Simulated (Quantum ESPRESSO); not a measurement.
**Magnetic state of FeAgO2 from several starts**

Aim: find out which collinear order of FeAgO2 costs least.

Calculated with Quantum ESPRESSO 7.5; PBEsol with U = 4.5 eV on Fe d (ortho-atomic projectors); plane waves with GBRV 1.5 PBEsol potentials, no spin-orbit coupling.

## (1) Set-up

It takes space group R-3m (No. 166, trigonal). Conventional cell: a = 3.039 Å, b = 3.039 Å, c = 18.590 Å, α = 90.00°, β = 90.00°, γ = 120.00°. Nearest to Fe lie 6 O at 2.04 Å. Nearest to Ag lie 2 O at 2.07 Å. O has 3 Fe at 2.04 Å and 1 Ag at 2.07 Å nearest. Farther neighbours and most contacts between anions are not listed.

The cell comes from the Crystallography Open Database.

## (2) Run 1, typed as ferro +

The signs are those of the starting moments on the seeded atoms, the atoms that are given a moment.

Input file pw.in:

```
&CONTROL
  calculation = 'scf'
  prefix = 'pwscf'
  outdir = './tmp'
  pseudo_dir = './pseudo'
  disk_io = 'nowf'
/
&SYSTEM
  ibrav = 0
  nat = 4
  ntyp = 3
  ecutwfc = 40
  ecutrho = 280
  nbnd = 34
  occupations = 'smearing'
  smearing = 'fd'
  degauss = 0.00367493
  nspin = 2
  starting_magnetization(1) = 0.25
  starting_magnetization(2) = 0
  starting_magnetization(3) = 0
/
&ELECTRONS
  conv_thr = 8d-09
  electron_maxstep = 150
  mixing_beta = 0.3
/
ATOMIC_SPECIES
Fe     55.8450 fe_pbesol_v1.5.uspp.F.UPF
Ag    107.8682 ag_pbesol_v1.4.uspp.F.UPF
O      15.9990 o_pbesol_v1.2.uspp.F.UPF
CELL_PARAMETERS angstrom
   1.5195500000    0.8773126015    6.1966666667
  -1.5195500000    0.8773126015    6.1966666667
   0.0000000000   -1.7546252031    6.1966666667
ATOMIC_POSITIONS crystal
Fe      0.5000000000    0.5000000000    0.5000000000
Ag      0.0000000000    0.0000000000    0.0000000000
O       0.1112000000    0.1112000000    0.1112000000
O       0.8888000000    0.8888000000    0.8888000000
K_POINTS automatic
8 8 8 0 0 0
HUBBARD {ortho-atomic}
U Fe-3d 4.5000
```

Run with:

```sh
$ OMP_NUM_THREADS=1 mpirun -n 4 pw.x -nk 4 -in pw.in > pw.out
```

Output:

```text
Program PWSCF v.7.5 starts

     Message from routine setup:
     using ibrav=0 with symmetry is DISCOURAGED, use correct ibrav instead

     K-points division:     npool     =       4
     Subspace diagonalization in iterative solution of the eigenvalue problem:

     G-vector sticks info
     --------------------
     sticks:   dense  smooth     PW     G-vecs:    dense   smooth      PW
     Sum        1513     865    297                26475    11465    2301

     Using Slab Decomposition

     bravais-lattice index     =            0
     lattice parameter (alat)  =      12.1704  a.u.
     unit-cell volume          =     334.4840 (a.u.)^3
     number of atoms/cell      =            4
     number of atomic types    =            3
     number of electrons       =        47.00
     number of Kohn-Sham states=           34
     kinetic-energy cutoff     =      40.0000  Ry
     charge density cutoff     =     280.0000  Ry
     scf convergence threshold =      8.0E-09
     mixing beta               =       0.3000
     number of iterations used =            8  plain     mixing
     Exchange-correlation= SLA  PW   PSX  PSC
                           (   1   4  10   8   0   0   0)
     Hubbard projectors: ortho-atomic
     Hubbard parameters of DFT+U (Dudarev formulation) in eV:
     U(Fe-3d) =  4.5000

     Internal variables: lda_plus_u =T, lda_plus_u_kind = 0

     Internal variables: orbital_resolved =F, hub_pot_fix =F, apply_U = F

     celldm(1)=  12.170392  celldm(2)=   0.000000  celldm(3)=   0.000000
     celldm(4)=   0.000000  celldm(5)=   0.000000  celldm(6)=   0.000000

     crystal axes: (cart. coord. in units of alat)
               a(1) = (   0.235944   0.136222   0.962171 )
               a(2) = (  -0.235944   0.136222   0.962171 )
               a(3) = (   0.000000  -0.272445   0.962171 )

     reciprocal axes: (cart. coord. in units 2 pi/alat)
               b(1) = (  2.119145  1.223489  0.346439 )
               b(2) = ( -2.119145  1.223489  0.346439 )
               b(3) = (  0.000000 -2.446978  0.346439 )

     PseudoPot. # 1 for Fe read from file:
     fe_pbesol_v1.5.uspp.F.UPF
     Pseudo is Ultrasoft + core correction, Zval = 16.0
     Generated by new atomic code, or converted to UPF format
     Using radial grid of  861 points,  6 beta functions with:
                l(1) =   0
                l(2) =   0
                l(3) =   1
                l(4) =   1
                l(5) =   2
                l(6) =   2
     Q(r) pseudized with  8 coefficients,  rinner =    1.000   1.000   1.000
                                                       1.000   1.000

     PseudoPot. # 2 for Ag read from file:
     ag_pbesol_v1.4.uspp.F.UPF
     Pseudo is Ultrasoft + core correction, Zval = 19.0
     Generated by new atomic code, or converted to UPF format
     Using radial grid of  887 points,  6 beta functions with:
                l(1) =   0
                l(2) =   0
                l(3) =   1
                l(4) =   1
                l(5) =   2
                l(6) =   2
     Q(r) pseudized with  6 coefficients,  rinner =    1.300   1.300   1.300
                                                       1.300   1.300

     PseudoPot. # 3 for O  read from file:
     o_pbesol_v1.2.uspp.F.UPF
     Pseudo is Ultrasoft + core correction, Zval =  6.0
     Generated by new atomic code, or converted to UPF format
     Using radial grid of  737 points,  5 beta functions with:
                l(1) =   0
                l(2) =   0
                l(3) =   1
                l(4) =   1
                l(5) =   2
     Q(r) pseudized with  8 coefficients,  rinner =    0.900   0.900   0.900
                                                       0.900   0.900

     atomic species   valence    mass     pseudopotential
     Fe               16.00    55.84500     Fe( 1.00)
     Ag               19.00   107.86820     Ag( 1.00)
     O                 6.00    15.99900     O ( 1.00)

     Starting magnetic structure
     atomic species   magnetization
     Fe              0.250
     Ag              0.000
     O               0.000

     12 Sym. Ops., with inversion, found

   Cartesian axes

     site n.     atom                  positions (alat units)
         1        Fe     tau(   1) = (   0.0000000  -0.0000000   1.4432571  )
         2        Ag     tau(   2) = (   0.0000000   0.0000000   0.0000000  )
         3        O      tau(   3) = (   0.0000000  -0.0000000   0.3209804  )
         4        O      tau(   4) = (  -0.0000000  -0.0000000   2.5655338  )

     number of k points=    65  Fermi-Dirac smearing, width (Ry)=  0.0037
                       cart. coord. in units 2pi/alat
        k(    1) = (   0.0000000   0.0000000   0.0000000), wk =   0.0019531
        k(    2) = (   0.0000000  -0.3058723   0.0433048), wk =   0.0117188
        k(    3) = (   0.0000000  -0.6117445   0.0866097), wk =   0.0117188
        k(    4) = (   0.0000000  -0.9176168   0.1299145), wk =   0.0117188
        k(    5) = (   0.0000000   1.2234890  -0.1732193), wk =   0.0058594
        [... 60 further k-points ...]

     Dense  grid:    26475 G-vectors     FFT dimensions: (  72,  72,  72)

     Smooth grid:    11465 G-vectors     FFT dimensions: (  50,  50,  50)

     Check: negative core charge=   -0.000025
     Generating pointlists ...
     new r_m :   0.1304 (alat units)  1.5864 (a.u.) for type    1
     new r_m :   0.1324 (alat units)  1.6114 (a.u.) for type    2
     new r_m :   0.1304 (alat units)  1.5864 (a.u.) for type    3

     Initial potential from superposition of free atoms

     starting charge      45.4999, renormalised to      47.0000

     STARTING HUBBARD OCCUPATIONS:

     =================== HUBBARD OCCUPATIONS ===================
     ------------------------ ATOM    1 ------------------------
     Tr[ns(  1)] (up, down, total) =   5.00000  0.00000  5.00000
     Atomic magnetic moment for atom   1 =   5.00000
     [... lines left out ...]
     Number of occupied Hubbard levels =    5.0000

     Atomic wfc used for Hubbard projectors are orthogonalized

     Starting wfcs are   34 randomized atomic wfcs

     Self-consistent Calculation

     iteration #  1     ecut=    40.00 Ry     beta= 0.30
     Davidson diagonalization with overlap
     ethr =  1.00E-02,  avg # of iterations =  5.5

     =================== HUBBARD OCCUPATIONS ===================
     ------------------------ ATOM    1 ------------------------
     Tr[ns(  1)] (up, down, total) =   4.95801  4.66282  9.62083
     Atomic magnetic moment for atom   1 =   0.29519
     [... lines left out ...]
     Number of occupied Hubbard levels =    9.6208

     total energy              =    -593.24844324 Ry
     estimated scf accuracy    <      39.70041824 Ry

     total magnetization       =     0.30 Bohr mag/cell
     absolute magnetization    =     0.68 Bohr mag/cell

     iteration #  2     ecut=    40.00 Ry     beta= 0.30
     Davidson diagonalization with overlap
     ethr =  1.00E-02,  avg # of iterations =  4.0

     total energy              =    -605.66445322 Ry
     estimated scf accuracy    <      94.54467491 Ry

     total magnetization       =     0.11 Bohr mag/cell
     absolute magnetization    =     0.16 Bohr mag/cell

     iteration #  3     ecut=    40.00 Ry     beta= 0.30
     Davidson diagonalization with overlap
     ethr =  1.00E-02,  avg # of iterations =  4.3

     total energy              =    -609.44521229 Ry
     estimated scf accuracy    <       8.59540151 Ry

     total magnetization       =     3.00 Bohr mag/cell
     absolute magnetization    =     3.11 Bohr mag/cell

     [... further iterations left out ...]

     iteration # 17     ecut=    40.00 Ry     beta= 0.30
     Davidson diagonalization with overlap
     ethr =  1.55E-09,  avg # of iterations =  2.0

     total energy              =    -610.03322384 Ry
     estimated scf accuracy    <       0.00000079 Ry

     total magnetization       =     5.00 Bohr mag/cell
     absolute magnetization    =     5.00 Bohr mag/cell

     iteration # 18     ecut=    40.00 Ry     beta= 0.30
     Davidson diagonalization with overlap
     ethr =  1.55E-09,  avg # of iterations =  1.0

     total energy              =    -610.03322390 Ry
     estimated scf accuracy    <       0.00000011 Ry

     total magnetization       =     5.00 Bohr mag/cell
     absolute magnetization    =     5.00 Bohr mag/cell

     iteration # 19     ecut=    40.00 Ry     beta= 0.30
     Davidson diagonalization with overlap
     ethr =  2.32E-10,  avg # of iterations =  2.0

     total energy              =    -610.03322394 Ry
     estimated scf accuracy    <       0.00000001 Ry

     total magnetization       =     5.00 Bohr mag/cell
     absolute magnetization    =     5.00 Bohr mag/cell

     iteration # 20     ecut=    40.00 Ry     beta= 0.30
     Davidson diagonalization with overlap
     ethr =  3.06E-11,  avg # of iterations =  1.6

     Magnetic moment per site  (integrated on atomic sphere of radius R)
     atom   1 (R=0.130)  charge= 13.0661  magn=  3.9952
     atom   2 (R=0.132)  charge= 15.3498  magn=  0.0372
     atom   3 (R=0.130)  charge=  5.5694  magn=  0.2780
     atom   4 (R=0.130)  charge=  5.5694  magn=  0.2780

     End of self-consistent calculation

     =================== HUBBARD OCCUPATIONS ===================
     ------------------------ ATOM    1 ------------------------
     Tr[ns(  1)] (up, down, total) =   4.98001  0.70835  5.68837
     Atomic magnetic moment for atom   1 =   4.27166
     [... lines left out ...]
     Number of occupied Hubbard levels =    5.6884

     Number of k-points >= 100: set verbosity='high' to print the bands.

     the Fermi energy is    12.1316 ev

!    total energy              =    -610.03322395 Ry
     estimated scf accuracy    <          4.7E-10 Ry
     smearing contrib. (-TS)   =      -0.00000004 Ry
     internal energy E=F+TS    =    -610.03322391 Ry

     The total energy is F=E-TS. E is the sum of the following terms:
     one-electron contribution =    -318.11450675 Ry
     hartree contribution      =     180.05204242 Ry
     xc contribution           =     -71.99498072 Ry
     ewald contribution        =    -400.07170684 Ry
     Hubbard energy            =       0.09592798 Ry

     total magnetization       =     5.00 Bohr mag/cell
     absolute magnetization    =     5.00 Bohr mag/cell

     convergence has been achieved in  20 iterations

=------------------------------------------------------------------------------=
   JOB DONE.
=------------------------------------------------------------------------------=
```

Wall time 3.1 min (4 MPI ranks of Arm Neoverse V1, shared host); peak memory 0.8 GiB; 12 min of CPU time.

Spin moment in the atom's sphere by atom:

```tsv
atom	spin moment in the atom's sphere (μB)
Fe1	4.00
Ag2	0.04
O3	0.28
O4	0.28
```

This step gave:

| Item | Value |
| --- | --- |
| smearing term TS | 5.45e-7 eV |
| magnetization | 5 μB |
| absolute magnetization | 5.002 μB |
| final state | ferromagnetic |

Spin density in the ac plane of the conventional cell at fractional y = 0.000, with atoms of Fe and Ag and O within 0.2 Å of it.

Ten even steps from '0' (0.00 × 1e0 e/Å³) to '9' (5.76 × 1e0 e/Å³), each cell a mean:
```
00000000000000
00000000000000
00000000000000
00000000000000
00000000000000
00000000000000
00000000000000
00000000000000
00000000000000
00000000000000
00000000000000
97300000000138
64100000000025
00000000000000
00000000000000
00000000000000
00000000000000
00000000000000
00000000000000
00000000000000
00000000000000
00000000000000
00000000000000
00000000000000
```
Columns run along a (3.0 Å), rows up along c (18.6 Å), edges of the conventional cell, whose origin can differ from the input's. Atoms in or near the plane, at fractional coordinates: Fe at (0.00, 0.50), Ag at (0.00, 0.00), O at (0.00, 0.11), O at (0.00, 0.89).

Valence density in the ac plane of the conventional cell at fractional y = 0.000, with atoms of Fe and Ag and O within 0.2 Å of it. It is the smooth field of the valence electrons, not physical close to the nuclei.

Ten steps, logarithmic in the rise over the least value, from '0' (0 e/Å³) to '9' (14 e/Å³), each cell a mean:
```
88753210124688
44321000011234
87643110123567
54432222222345
00012233321100
00001222221000
00000111110000
00112334332110
00012233321100
00000111110000
22112222221122
99852222223589
98742222223579
11111222221111
00000111110000
00112334332110
00012233321100
00000111110000
00011233221000
11112233321111
66532222222456
77642100113567
44321000011234
99864211124789
```
Columns run along a (3.0 Å), rows up along c (18.6 Å), edges of the conventional cell, whose origin can differ from the input's. Atoms in or near the plane, at fractional coordinates: Fe at (0.00, 0.50), Ag at (0.00, 0.00), O at (0.00, 0.11), O at (0.00, 0.89).

[end of part 1 of 2]

[Logs and program files are shortened in this print: banners, set-up blocks, solver, clock and traceback lines can be left out without a mark of their own.]

[Logs are printed without paths, hosts, clocks, repeated set-up lines and the standing remarks that a program may print on its own settings, such as how far it seeks lower states.]

[Hosts, paths, dates, database ids (printed as entryN), source tags and the programs' standing remarks are cut or masked in the printed files.]

[Where a cell is said to come from a database of computed structures, the database is the Materials Project.]
